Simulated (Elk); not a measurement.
# Collinear magnetic orders of NaFeO2 with Elk, part 2 of 2

Wanted: the moments of NaFeO2 and the energy of each order that was tried.

Elk 11.2.3 (patched build); PBEsol; all-electron APW+lo, Dirac cores, scalar-relativistic bands.

So far. Step 2 (Run 1 (ferro +)): After 20 cycles the largest moment stands at 0.918 μB.

The database entry behind the starting cell differs from later determinations by our own check (an axis about 1.0 % short against later determinations), so it need not match the best structure at ambient conditions.

### Step 3. Start 2: antiferro q=(0,1/2,1/2) +-

Another pattern of signs weighs the neighbour shells otherwise.

The cell is doubled to 8 atoms to hold this order. Its mesh is chosen so that both cells sample the same points.

elk.in reads:

```
tasks
  0

xctype
  22

reducebf
  0.6

epsengy
  1e-05

maxscl
  100

rgkmax
  7.0

nempty
  8

swidth
  0.003

lmaxi
  3

spinpol
  .true.

sppath
  './'

avec
  2.85229378949 1.64677258704 10.03700906533
  -5.70458757899 3.29354517407 20.07401813066
  -2.85229378949 -1.64677258723 20.07401813066

atoms
  3
  'Na.in'
  2
  0.0000000000 0.0000000000 0.0000000000   0.000000 0.000000 0.000000
  0.0000000000 0.5000000000 0.0000000000   0.000000 0.000000 0.000000
  'Fe.in'
  2
  0.5000000000 0.0000000000 0.5000000000   0.000000 0.000000 -0.300000
  0.5000000000 0.5000000000 0.5000000000   0.000000 0.000000 0.300000
  'O.in'
  4
  0.7780000000 0.0000000000 0.7780000000   0.000000 0.000000 0.000000
  0.7780000000 0.5000000000 0.7780000000   0.000000 0.000000 0.000000
  0.2220000000 0.0000000000 0.2220000000   0.000000 0.000000 0.000000
  0.2220000000 0.5000000000 0.2220000000   0.000000 0.000000 0.000000

ngridk
  8 4 8
```

On the command line:

```bash
OMP_NUM_THREADS=4 elk
```

Numbers of over 12 decimals in the logs are rounded to 6 here.

The program printed:

```text
Warning(init1): few empty states an atom for a second variation :    8.000000000
 they are its basis, with spin, DFT+U, afieldc (12 by default), in Hartree-Fock and RDMFT; 30 and more for pressures

--- INFO.OUT ---
┌─────────────────────────┐
│ Elk code version 11.2.3 │
└─────────────────────────┘

All units are atomic (Hartree, Bohr, etc.)

┌─────────────────────────────────────────────────┐
│ Ground-state run starting from atomic densities │
└─────────────────────────────────────────────────┘

Lattice vectors :
   2.852293789       1.646772587       10.03700907
  -5.704587579       3.293545174       20.07401813
  -2.852293789      -1.646772587       20.07401813

Species : 1 (Na)
 parameters loaded from : Na.in
 name : sodium
 nuclear charge    :   -11.00000000
 electronic charge :    11.00000000
 atomic mass :    41907.78703
 muffin-tin radius :    2.200000000
 number of radial points in muffin-tin :    793
 inner part over the whole radius :   0.9883648912E-02
 number on inner part of muffin-tin    :    551
 approximate nuclear radius :   0.5574345702E-04
 number of mesh points to nuclear radius :    238
 atomic positions (lattice), magnetic fields (Cartesian) :
  1 :   0.00000000  0.00000000  0.00000000    0.00000000  0.00000000  0.00000000
  2 :   0.00000000  0.50000000  0.00000000    0.00000000  0.00000000  0.00000000

Species : 2 (Fe)
 parameters loaded from : Fe.in
 name : iron
 nuclear charge    :   -26.00000000
 electronic charge :    26.00000000
 atomic mass :    101799.2075
 muffin-tin radius :    2.080570886
 number of radial points in muffin-tin :    993
 inner part over the whole radius :   0.9850410839E-02
 number on inner part of muffin-tin    :    697
 approximate nuclear radius :   0.7160107270E-04
 number of mesh points to nuclear radius :    335
 atomic positions (lattice), magnetic fields (Cartesian) :
  1 :   0.50000000  0.00000000  0.50000000    0.00000000  0.00000000 -0.30000000
  2 :   0.50000000  0.50000000  0.50000000    0.00000000  0.00000000  0.30000000

Species : 3 (O)
 parameters loaded from : O.in
 name : oxygen
 nuclear charge    :   -8.000000000
 electronic charge :    8.000000000
 atomic mass :    29165.12205
 muffin-tin radius :    1.560428165
 number of radial points in muffin-tin :    593
 inner part over the whole radius :   0.9911600907E-02
 number on inner part of muffin-tin    :    406
 approximate nuclear radius :   0.5115538663E-04
 number of mesh points to nuclear radius :    175
 atomic positions (lattice), magnetic fields (Cartesian) :
  1 :  -0.22200000  0.00000000 -0.22200000    0.00000000  0.00000000  0.00000000
  2 :  -0.22200000  0.50000000 -0.22200000    0.00000000  0.00000000  0.00000000
  3 :   0.22200000  0.00000000  0.22200000    0.00000000  0.00000000  0.00000000
  4 :   0.22200000  0.50000000  0.22200000    0.00000000  0.00000000  0.00000000

Total number of atoms per unit cell :    8
Total muffin-tin volume :    228.3176277
 ratio of muffin-tin to unit cell volume :   0.4035766172

Spin treatment :
 spin-polarised
 global magnetic field (Cartesian) :    0.000000000       0.000000000       0.000000000
 collinear magnetisation in z-direction

Number of Bravais lattice symmetries :    4
Number of crystal symmetries         :    8
Crystal has inversion symmetry
Real symmetric eigensolver will be used

k-point grid :      8     4     8
k-point offset :    0.000000000       0.000000000       0.000000000
k-point set is reduced with full crystal symmetry group
Total number of k-points :       86

Muffin-tin radius times maximum |G+k| :    7.000000000
 using average radius
Maximum |G+k| for APW functions       :    3.783054158
Maximum (1/2)|G+k|²                   :    7.155749380
Maximum |G| for potential and density :    12.00000000
Constant for pseudocharge density :    7
 order of it for each species :   14  14  14
 order of it for pair densities of each species (exact exchange by exxq0 0: 14) :   14  12   5
Radial integration step length :    1

G-vector grid sizes :     42    81    80
Number of G-vectors :    16513

Maximum angular momentum used for
 APW functions            :    8
 outer part of muffin-tin :    6
 inner part of muffin-tin :    3

Number of empty states         :     64
Total number of valence states :    204
Total number of core states    :     32

Third-order local-orbitals added for an l without core states : T
Total number of local-orbitals :    100

Exchange-correlation functional :     22     0     0
 PBEsol, Phys. Rev. Lett. 100, 136406 (2008)
 gradient requirement :    1
 generalised gradient approximation (GGA)

Smearing type :    3
 Fermi-Dirac
Smearing width :   0.3000000000E-02
Effective electronic temperature (K) :    947.3250744

Mixing type :    3
 Broyden mixing, J. Phys. A: Math. Gen. 17, L317 (1984)

Kohn-Sham potential initialised from atomic data

┌──────────────────────────────┐
│ Self-consistent loop started │
└──────────────────────────────┘

┌─────────────────┐
│ Loop number : 1 │
└─────────────────┘

Energies :
 Fermi                       :     0.127127
 sum of occupied eigenvalues :     -1802.8771566384
 electron kinetic            :      3198.9002094750
 core electron kinetic       :      2753.5841191826
 Coulomb                     :     -6196.0509184914
 Coulomb potential           :     -4776.7282529317
 nuclear-nuclear             :     -499.95702175930
 electron-nuclear            :     -6632.2549293852
 Hartree                     :      936.16103265315
 Madelung                    :     -3807.6867920255
 xc potential                :     -224.68168420462
 xc effective B-field        :    -0.498702
 external B-field            :      0.000000
 exchange                    :     -166.11684488193
 correlation                 :     -4.944146
 electron entropic           :    -0.47901257756203E-02
 total energy                :     -3168.2164901190
 (external B-field energy excluded from total)

Density of states at Fermi energy :    152.4325400
 (states/Hartree/unit cell)

Estimated indirect band gap :   0.9183225625E-03
 from k-point 4 to k-point 15
Estimated direct band gap   :   0.4865254439E-02
 at k-point 15

Charges :
 core                        :    32.00000000
 valence                     :    74.00000000
 interstitial                :    8.531871060
 muffin-tins (core leakage)
  species : 1 (Na)
   atom 1                    :    10.02093193     ( -0.9715865623E-07)
   atom 2                    :    10.02093193     ( -0.9715865623E-07)
  species : 2 (Fe)
   atom 1                    :    23.69446192     ( -0.2176073544E-06)
   atom 2                    :    23.69446192     ( -0.2176073544E-06)
  species : 3 (O)
   atom 1                    :    7.509335308     ( -0.8536902163E-07)
   atom 2                    :    7.509335308     ( -0.8536902163E-07)
   atom 3                    :    7.509335308     ( -0.8536902163E-07)
   atom 4                    :    7.509335308     ( -0.8536902163E-07)
 total in muffin-tins        :    97.46812894
 total calculated charge     :    105.9957178
 total charge                :    106.0000000
 error                       :   0.4282150904E-02

Moments :
 interstitial                :   0.7582171213E-17
 muffin-tins
  species : 1 (Na)
   atom 1                    :   0.6032883584E-02
   atom 2                    :  -0.6032883584E-02
  species : 2 (Fe)
   atom 1                    :    3.445670837
   atom 2                    :   -3.445670837
  species : 3 (O)
   atom 1                    :  -0.3750857579E-01
   atom 2                    :   0.3750857579E-01
   atom 3                    :  -0.3750857579E-01
   atom 4                    :   0.3750857579E-01
 total in muffin-tins        :    0.000000000
 total moment                :   0.7582171213E-17

[... earlier loops left out ...]

┌──────────────────┐
│ Loop number : 23 │
└──────────────────┘

Energies :
 Fermi                       :     0.219483
 sum of occupied eigenvalues :     -1792.1736408846
 electron kinetic            :      3200.6233670258
 core electron kinetic       :      2753.6588098378
 Coulomb                     :     -6197.5750025530
 Coulomb potential           :     -4769.8759809258
 nuclear-nuclear             :     -499.95702175930
 electron-nuclear            :     -6642.1088333024
 Hartree                     :      944.49085250867
 Madelung                    :     -3812.6370120901
 xc potential                :     -222.87446201183
 xc effective B-field        :    -0.46565193646381E-01
 external B-field            :      0.000000
 exchange                    :     -165.57093589465
 correlation                 :     -4.985845
 electron entropic           :    -0.60574345502824E-02
 total energy                :     -3167.5144742928
 (external B-field energy excluded from total)

Density of states at Fermi energy :    210.0756938
 (states/Hartree/unit cell)

Estimated indirect band gap :   0.3091281554E-03
 from k-point 35 to k-point 50
Estimated direct band gap   :   0.3878016194E-02
 at k-point 6

Charges :
 core                        :    32.00000000
 valence                     :    74.00000000
 interstitial                :    9.205730225
 muffin-tins (core leakage)
  species : 1 (Na)
   atom 1                    :    10.07851381     ( -0.9715865357E-07)
   atom 2                    :    10.07851381     ( -0.9715865357E-07)
  species : 2 (Fe)
   atom 1                    :    24.32747539     ( -0.2176085410E-06)
   atom 2                    :    24.32747539     ( -0.2176085410E-06)
  species : 3 (O)
   atom 1                    :    6.995572840     ( -0.8287448239E-07)
   atom 2                    :    6.995572840     ( -0.8287448239E-07)
   atom 3                    :    6.995572840     ( -0.8287448239E-07)
   atom 4                    :    6.995572840     ( -0.8287448239E-07)
 total in muffin-tins        :    96.79426978
 total calculated charge     :    105.9955433
 total charge                :    106.0000000
 error                       :   0.4456712857E-02

Moments :
 interstitial                :   0.1224687831E-16
 muffin-tins
  species : 1 (Na)
   atom 1                    :   0.1321891111E-03
   atom 2                    :  -0.1321891111E-03
  species : 2 (Fe)
   atom 1                    :    1.017211189
   atom 2                    :   -1.017211189
  species : 3 (O)
   atom 1                    :  -0.7770441596E-02
   atom 2                    :   0.7770441596E-02
   atom 3                    :  -0.7770441596E-02
   atom 4                    :   0.7770441596E-02
 total in muffin-tins        :    0.000000000
 total moment                :   0.1224687831E-16

┌──────────────────────────────┐
│ Self-consistent loop stopped │
└──────────────────────────────┘

Wrote STATE.OUT
```

The job ended after 21 min (4 threads of Arm Neoverse V1, shared host; peak memory 0.67 GiB; 80 min of CPU time).

Spin moment in the muffin-tin sphere by atom:

| atom | spin moment in the muffin-tin sphere (μB) |
| --- | --- |
| Na1 | 0.00 |
| Na2 | 0.00 |
| Fe3 | 1.02 |
| Fe4 | -1.02 |
| O5 | -0.01 |
| O6 | 0.01 |
| O7 | -0.01 |
| O8 | 0.01 |

Read from the output:

```yaml
density_of_states_at_the_fermi_level: 7.720 states/eV/cell
moment_between_the_spheres: 0 μB
magnetization: 0 μB
final_state: antiferromagnetic
```

It lies 12.1 meV a seeded atom over the first start, and its largest moment is 1.02 μB against 0.918 μB.

### Step 4. Run 3 (no spin polarisation)

This run holds no moments, which gives a state to set the others against.

elk.in reads:

```
tasks
  0

xctype
  22

epsengy
  1e-05

maxscl
  100

rgkmax
  7.0

nempty
  8

swidth
  0.003

lmaxi
  3

sppath
  './'

avec
  2.85229378949 1.64677258704 10.03700906533
  -2.85229378949 1.64677258704 10.03700906533
  0.00000000000 -3.29354517426 10.03700906533

atoms
  3
  'Na.in'
  1
  0.0000000000 0.0000000000 0.0000000000   0.000000 0.000000 0.000000
  'Fe.in'
  1
  0.5000000000 0.5000000000 0.5000000000   0.000000 0.000000 0.000000
  'O.in'
  2
  0.7780000000 0.7780000000 0.7780000000   0.000000 0.000000 0.000000
  0.2220000000 0.2220000000 0.2220000000   0.000000 0.000000 0.000000

ngridk
  8 8 8
```

On the command line:

```bash
OMP_NUM_THREADS=4 elk
```

The program printed:

```text
┌─────────────────────────┐
│ Elk code version 11.2.3 │
└─────────────────────────┘

All units are atomic (Hartree, Bohr, etc.)

┌─────────────────────────────────────────────────┐
│ Ground-state run starting from atomic densities │
└─────────────────────────────────────────────────┘

Lattice vectors :
   2.852293789       1.646772587       10.03700907
  -2.852293789       1.646772587       10.03700907
   0.000000000      -3.293545174       10.03700907

Species : 1 (Na)
 muffin-tin radius :    2.200000000
[...]
species : 1 (Na)
   atom 1                    :    10.07790827     ( -0.9715865668E-07)
  species : 2 (Fe)
   atom 1                    :    24.33479136     ( -0.2176083367E-06)
  species : 3 (O)
   atom 1                    :    6.992240761     ( -0.8295509346E-07)
   atom 2                    :    6.992240761     ( -0.8295509346E-07)
 total in muffin-tins        :    48.39718116
 total calculated charge     :    52.99770437
 total charge                :    53.00000000
 error                       :   0.2295627566E-02

┌──────────────────────────────┐
│ Self-consistent loop stopped │
└──────────────────────────────┘

Wrote STATE.OUT

[key lines of the parts left out:]
total energy                :     -1583.7539842909
```

Wall time 26 s (4 threads); peak memory 0.14 GiB.

Read from the output:

- density of states at the Fermi level: 4.738 states/eV/cell
- final state: non-magnetic (no spin polarisation)

It lies 101 meV a seeded atom over the first start.

### Step 5. Energies of the orders

These are free energies at a smearing of 0.0816 eV, so its entropy term is in the differences. They are divided by the number of seeded atoms, so that cells of unlike size compare. Wavevectors q in the names are fractions of the reciprocal vectors of the first run's cell.

Orders:

| start | final state | typed order kept | energy over the lowest (meV a seeded atom) | largest sphere moment (μB) | net moment (μB a primitive cell) | DOS at the Fermi level (states/eV a primitive cell) | mesh matched | CPU time (s) |
| --- | --- | --- | --- | --- | --- | --- | --- | --- |
| ferro + | ferromagnetic | yes | 0 | 0.9176 | 0.9992 | 3.241 | yes | 591.2 |
| antiferro q=(0,1/2,1/2) +- | antiferromagnetic | yes | 12.14 | 1.017 | 0 | 3.86 | yes | 4791 |
| no spin polarisation | non-magnetic | - | 100.7 | 0 | 0 | 4.738 | yes | 92.21 |

### Step 6. Summary of results

- lowest state found: ferromagnetic (typed ferro +)
- largest site moment: 0.918 μB
- next state: antiferromagnetic, 12.1 meV a seeded atom higher
- energy gained by spin polarisation: 101 meV a seeded atom

The lowest state found is ferromagnetic, reached from the start ferro +, with moments up to 0.918 μB. The next state costs 12 meV a seeded atom. Forming the largest moments gains far more than ordering them, so they should outlast the ordering temperature. This is the lowest of 3 finished starts, no proof of the ground state. With a GGA and lmaxo under 10 this build's totals carry angular errors that reach some ten meV an atom in oxides, so smaller differences are in doubt.

[Logs and program files are shortened in this print: banners, set-up blocks, solver, clock and traceback lines can be left out without a mark of their own.]

[Logs are printed without paths, hosts, clocks, repeated set-up lines and the standing remarks that a program may print on its own settings, such as how far it seeks lower states.]

[Hosts, paths, dates, database ids (printed as entryN), source tags and the programs' standing remarks are cut or masked in the printed files.]

[Where a cell is said to come from a database of computed structures, the database is the Materials Project.]
